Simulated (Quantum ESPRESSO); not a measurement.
**NaFeO2: parallel and opposed starts**

Aim: find out which collinear order of NaFeO2 costs least.

Main program and level: Quantum ESPRESSO 7.5; PBE with U = 4.5 eV on Fe d (ortho-atomic projectors); plane waves with GBRV 1.5 PBE potentials, no spin-orbit coupling.

Report form: the programs' logs are mostly left out.

### Step 1. Set-up

Symmetry: R-3m, No. 166, trigonal system. Conventional cell: a = 3.018 Å, b = 3.018 Å, c = 16.011 Å, α = 90.00°, β = 90.00°, γ = 120.00°. Na has 6 O at 2.35 Å nearest. Fe has 6 O at 2.06 Å nearest. Nearest to O lie 3 Fe at 2.06 Å and 3 Na at 2.35 Å. Farther neighbours and most contacts between anions are not listed.

The cell comes from Materials Project 2023-11-01, a database of computed structures, and need not be the stable phase.

### Step 2. Run 1 (ferro +)

The signs are those of the starting moments on the seeded atoms, the atoms that are given a moment.

Contents of pw.in:

```
&CONTROL
  calculation = 'scf'
  prefix = 'pwscf'
  outdir = './tmp'
  pseudo_dir = './pseudo'
  disk_io = 'nowf'
/
&SYSTEM
  ibrav = 0
  celldm(1) = 8
  nat = 4
  ntyp = 3
  ecutwfc = 40
  ecutrho = 280
  nbnd = 29
  occupations = 'smearing'
  smearing = 'fd'
  degauss = 0.00367493
  nspin = 2
  starting_magnetization(1) = 0
  starting_magnetization(2) = 0.25
  starting_magnetization(3) = 0
/
&ELECTRONS
  conv_thr = 8d-09
  electron_maxstep = 150
  mixing_beta = 0.3
/
ATOMIC_SPECIES
Na     22.9898 na_pbe_v1.5.uspp.F.UPF
Fe     55.8450 fe_pbe_v1.5.uspp.F.UPF
O      15.9990 o_pbe_v1.2.uspp.F.UPF
CELL_PARAMETERS alat
   0.3564502976293    0.2057966752795    1.2606964659090
  -0.3564502976293    0.2057966752795    1.2606964659090
   0.0000000000000   -0.4115933505589    1.2606964659090
ATOMIC_POSITIONS crystal
Na      0.0000000000    0.0000000000    0.0000000000
Fe      0.5000000000    0.5000000000    0.5000000000
O       0.7651388400    0.7651388400    0.7651388400
O       0.2348611600    0.2348611600    0.2348611600
K_POINTS automatic
10 10 10 0 0 0
HUBBARD {ortho-atomic}
U Fe-3d 4.5000
```

On the command line:

```console
$ OMP_NUM_THREADS=1 mpirun -n 4 pw.x -nk 4 -in pw.in > pw.out
```

Run time: 70 s. Hardware: 4 MPI ranks of Intel Xeon 6975P-C (Granite Rapids), shared host; peak memory 0.55 GiB; 4.6 min of CPU time.

Spin moment in the atom's sphere by atom:

| atom | spin moment in the atom's sphere (μB) |
| --- | --- |
| Na1 | 0.01 |
| Fe2 | 4.01 |
| O3 | 0.31 |
| O4 | 0.31 |

This step gave:

```yaml
smearing_term_ts: 2.19e-9 eV
magnetization: 5 μB
absolute_magnetization: 5.004 μB
final_state: ferromagnetic
```

### Step 3. Run 2, typed as antiferro q=(1/2,1/2,1/2) +−

This order needs a doubled cell of 8 atoms. The wavevector q is in fractions of the reciprocal vectors of the crystal's primitive cell, as the cells of these inputs are built from it; moments change sign between cells as cos(2π q·R).

Contents of pw.in:

```
&CONTROL
  calculation = 'scf'
  prefix = 'pwscf'
  outdir = './tmp'
  pseudo_dir = './pseudo'
  disk_io = 'nowf'
/
&SYSTEM
  ibrav = 0
  celldm(1) = 8
  nat = 8
  ntyp = 4
  ecutwfc = 40
  ecutrho = 280
  nbnd = 49
  occupations = 'smearing'
  smearing = 'fd'
  degauss = 0.00367493
  nspin = 2
  starting_magnetization(1) = 0
  starting_magnetization(2) = 0.25
  starting_magnetization(3) = -0.25
  starting_magnetization(4) = 0
/
&ELECTRONS
  conv_thr = 1.6d-08
  electron_maxstep = 150
  mixing_beta = 0.3
/
ATOMIC_SPECIES
Na     22.9898 na_pbe_v1.5.uspp.F.UPF
Fe1    55.8450 fe_pbe_v1.5.uspp.F.UPF
Fe2    55.8450 fe_pbe_v1.5.uspp.F.UPF
O      15.9990 o_pbe_v1.2.uspp.F.UPF
CELL_PARAMETERS alat
   0.7129005952585    0.4115933505589    2.5213929318180
   0.0000000000000    0.4115933505589    2.5213929318180
   0.3564502976293   -0.2057966752795    2.5213929318180
ATOMIC_POSITIONS crystal
Na      0.0000000000    0.0000000000    0.0000000000
Na      0.5000000000    0.0000000000    0.0000000000
Fe1     0.7500000000    0.5000000000    0.5000000000
Fe2     0.2500000000    0.5000000000    0.5000000000
O       0.6174305800    0.7651388400    0.7651388400
O       0.1174305800    0.7651388400    0.7651388400
O       0.8825694200    0.2348611600    0.2348611600
O       0.3825694200    0.2348611600    0.2348611600
K_POINTS automatic
5 10 10 0 0 0
HUBBARD {ortho-atomic}
U Fe1-3d 4.5000
U Fe2-3d 4.5000
```

Run time: 7.7 min. Hardware: 4 MPI ranks; peak memory 2.7 GiB; 31 min of CPU time.

Spin moment in the atom's sphere by atom:

| atom | spin moment in the atom's sphere (μB) |
| --- | --- |
| Na1 | 0.00 |
| Na2 | 0.00 |
| Fe3 | 4.01 |
| Fe4 | -4.01 |
| O5 | -0.31 |
| O6 | 0.31 |
| O7 | -0.31 |
| O8 | 0.31 |

Read from the output:

```
smearing term TS       : 3.74e-9 eV
magnetization          : 0 μB
absolute magnetization : 9.984 μB
final state            : antiferromagnetic
```

### Step 4. Start 3: antiferro q=(0,1/2,1/2) +−

This order needs a doubled cell of 8 atoms.

Contents of pw.in:

```
&CONTROL
  calculation = 'scf'
  prefix = 'pwscf'
  outdir = './tmp'
  pseudo_dir = './pseudo'
  disk_io = 'nowf'
/
&SYSTEM
  ibrav = 0
  celldm(1) = 8
  nat = 8
  ntyp = 4
  ecutwfc = 40
  ecutrho = 280
  nbnd = 49
  occupations = 'smearing'
  smearing = 'fd'
  degauss = 0.00367493
  nspin = 2
  starting_magnetization(1) = 0
  starting_magnetization(2) = 0.25
  starting_magnetization(3) = -0.25
  starting_magnetization(4) = 0
/
&ELECTRONS
  conv_thr = 1.6d-08
  electron_maxstep = 150
  mixing_beta = 0.3
/
ATOMIC_SPECIES
Na     22.9898 na_pbe_v1.5.uspp.F.UPF
Fe1    55.8450 fe_pbe_v1.5.uspp.F.UPF
Fe2    55.8450 fe_pbe_v1.5.uspp.F.UPF
O      15.9990 o_pbe_v1.2.uspp.F.UPF
CELL_PARAMETERS alat
   0.3564502976293    0.2057966752795    1.2606964659090
  -0.7129005952585    0.4115933505589    2.5213929318180
  -0.3564502976293   -0.2057966752795    2.5213929318180
ATOMIC_POSITIONS crystal
Na      0.0000000000    0.0000000000    0.0000000000
Na      0.0000000000    0.5000000000    0.0000000000
Fe1     0.5000000000    0.0000000000    0.5000000000
Fe2     0.5000000000    0.5000000000    0.5000000000
O       0.7651388400    0.0000000000    0.7651388400
O       0.7651388400    0.5000000000    0.7651388400
O       0.2348611600    0.0000000000    0.2348611600
O       0.2348611600    0.5000000000    0.2348611600
K_POINTS automatic
10 5 10 0 0 0
HUBBARD {ortho-atomic}
U Fe1-3d 4.5000
U Fe2-3d 4.5000
```

The job ended after 11 min (4 MPI ranks; peak memory 2 GiB).

Spin moment in the atom's sphere by atom:

| atom | spin moment in the atom's sphere (μB) |
| --- | --- |
| Na1 | 0.01 |
| Na2 | -0.01 |
| Fe3 | 4.00 |
| Fe4 | -4.00 |
| O5 | -0.10 |
| O6 | 0.10 |
| O7 | -0.10 |
| O8 | 0.10 |

Numbers from this step:

| Item | Value |
| --- | --- |
| smearing term TS | 4.45e-10 eV |
| magnetization | 0 μB |
| absolute magnetization | 9.129 μB |
| final state | antiferromagnetic |

### Step 5. Run 4, typed as antiferro q=(0,0,1/2) +−

The cell is doubled to 8 atoms to hold this order.

Contents of pw.in:

```
&CONTROL
  calculation = 'scf'
  prefix = 'pwscf'
  outdir = './tmp'
  pseudo_dir = './pseudo'
  disk_io = 'nowf'
/
&SYSTEM
  ibrav = 0
  celldm(1) = 8
  nat = 8
  ntyp = 4
  ecutwfc = 40
  ecutrho = 280
  nbnd = 49
  occupations = 'smearing'
  smearing = 'fd'
  degauss = 0.00367493
  nspin = 2
  starting_magnetization(1) = 0
  starting_magnetization(2) = 0.25
  starting_magnetization(3) = -0.25
  starting_magnetization(4) = 0
/
&ELECTRONS
  conv_thr = 1.6d-08
  electron_maxstep = 150
  mixing_beta = 0.3
/
ATOMIC_SPECIES
Na     22.9898 na_pbe_v1.5.uspp.F.UPF
Fe1    55.8450 fe_pbe_v1.5.uspp.F.UPF
Fe2    55.8450 fe_pbe_v1.5.uspp.F.UPF
O      15.9990 o_pbe_v1.2.uspp.F.UPF
CELL_PARAMETERS alat
   0.3564502976293    0.2057966752795    1.2606964659090
  -0.3564502976293    0.2057966752795    1.2606964659090
   0.0000000000000   -0.8231867011179    2.5213929318180
ATOMIC_POSITIONS crystal
Na      0.0000000000    0.0000000000    0.0000000000
Na      0.0000000000    0.0000000000    0.5000000000
Fe1     0.5000000000    0.5000000000    0.2500000000
Fe2     0.5000000000    0.5000000000    0.7500000000
O       0.7651388400    0.7651388400    0.3825694200
O       0.7651388400    0.7651388400    0.8825694200
O       0.2348611600    0.2348611600    0.1174305800
O       0.2348611600    0.2348611600    0.6174305800
K_POINTS automatic
10 10 5 0 0 0
HUBBARD {ortho-atomic}
U Fe1-3d 4.5000
U Fe2-3d 4.5000
```

Run time: 6.1 min. Hardware: 4 MPI ranks; peak memory 1.2 GiB.

Numbers from this step:

```yaml
smearing_term_ts: 4.54e-10 eV
magnetization: 0 μB
absolute_magnetization: 9.117 μB
final_state: antiferromagnetic
largest_moment: 3.995 μB
```

### Step 6. Run 5, typed as no spin polarisation

Contents of pw.in:

```
&CONTROL
  calculation = 'scf'
  prefix = 'pwscf'
  outdir = './tmp'
  pseudo_dir = './pseudo'
  disk_io = 'nowf'
/
&SYSTEM
  ibrav = 0
  celldm(1) = 8
  nat = 4
  ntyp = 3
  ecutwfc = 40
  ecutrho = 280
  nbnd = 27
  occupations = 'smearing'
  smearing = 'fd'
  degauss = 0.00367493
/
&ELECTRONS
  conv_thr = 8d-09
  electron_maxstep = 150
  mixing_beta = 0.3
/
ATOMIC_SPECIES
Na     22.9898 na_pbe_v1.5.uspp.F.UPF
Fe     55.8450 fe_pbe_v1.5.uspp.F.UPF
O      15.9990 o_pbe_v1.2.uspp.F.UPF
CELL_PARAMETERS alat
   0.3564502976293    0.2057966752795    1.2606964659090
  -0.3564502976293    0.2057966752795    1.2606964659090
   0.0000000000000   -0.4115933505589    1.2606964659090
ATOMIC_POSITIONS crystal
Na      0.0000000000    0.0000000000    0.0000000000
Fe      0.5000000000    0.5000000000    0.5000000000
O       0.7651388400    0.7651388400    0.7651388400
O       0.2348611600    0.2348611600    0.2348611600
K_POINTS automatic
10 10 10 0 0 0
HUBBARD {ortho-atomic}
U Fe-3d 4.5000
```

Run time: 31 s. Hardware: 4 MPI ranks; peak memory 0.44 GiB; 2.1 min of CPU time.

Read from the output:

- smearing term TS: 0.02242 eV
- final state: non-magnetic (no spin polarisation)

### Step 7. Energies of the orders

An order is kept where moments of 0.15 μB or more survive with the typed signs; meshes match where a doubled cell samples the same k points as the first cell.

Orders:

| start | final state | typed order kept | energy over the lowest (meV a seeded atom) | largest site moment (μB) | net moment (μB a cell of the first run) | mesh matched | CPU time (s) |
| --- | --- | --- | --- | --- | --- | --- | --- |
| ferro + | ferromagnetic | yes | 7.704 | 4.01 | 5 | yes | 278.2 |
| antiferro q=(1/2,1/2,1/2) +- | antiferromagnetic | yes | 5.865 | 4.009 | 0 | yes | 1837 |
| antiferro q=(0,1/2,1/2) +- | antiferromagnetic | yes | 0.7987 | 3.996 | 0 | yes | 2566 |
| antiferro q=(0,0,1/2) +- | antiferromagnetic | yes | 0 | 3.995 | 0 | yes | 1462 |
| no spin polarisation | non-magnetic | - | 2432 | 0 | 0 | yes | 124.3 |

### Step 8. Occupations of the corrected shells in the lowest state

Occupations of the Hubbard shells:

| block | type | shell | spin | electrons | occupation numbers |
| --- | --- | --- | --- | --- | --- |
| 3 | Fe1 | 3d | up | 4.981 | 0.995 0.996 0.997 0.997 0.997 |
| 3 | Fe1 | 3d | down | 0.7242 | 0.064 0.072 0.072 0.251 0.266 |
| 4 | Fe2 | 3d | up | 0.7242 | 0.064 0.072 0.072 0.251 0.266 |
| 4 | Fe2 | 3d | down | 4.981 | 0.995 0.996 0.997 0.997 0.997 |

### Step 9. What came out

| Quantity | Value |
| --- | --- |
| lowest state found | antiferromagnetic (from antiferro q=(0,0,1/2) +-) |
| largest site moment | 4.00 μB |
| next state with moments | antiferromagnetic, 0.799 meV a seeded atom higher |
| state without moments (under the same U) | 2432 meV a seeded atom higher |

What this shows: The two lowest states lie so close that the mesh, the smearing, the functional or spin–orbit coupling could swap them. Under a U the spinless run pays the Hubbard penalty of a partly filled shell, so its energy overstates what forming the moments gains. Only these 5 starts were compared; other wavevectors, canted and longer-period orders were not.

[Logs and program files are shortened in this print: banners, set-up blocks, solver, clock and traceback lines can be left out without a mark of their own.]

[Logs are printed without paths, hosts, clocks, repeated set-up lines and the standing remarks that a program may print on its own settings, such as how far it seeks lower states.]

[Hosts, paths, dates, database ids (printed as entryN), source tags and the programs' standing remarks are cut or masked in the printed files.]

[Where a cell is said to come from a database of computed structures, the database is the Materials Project.]
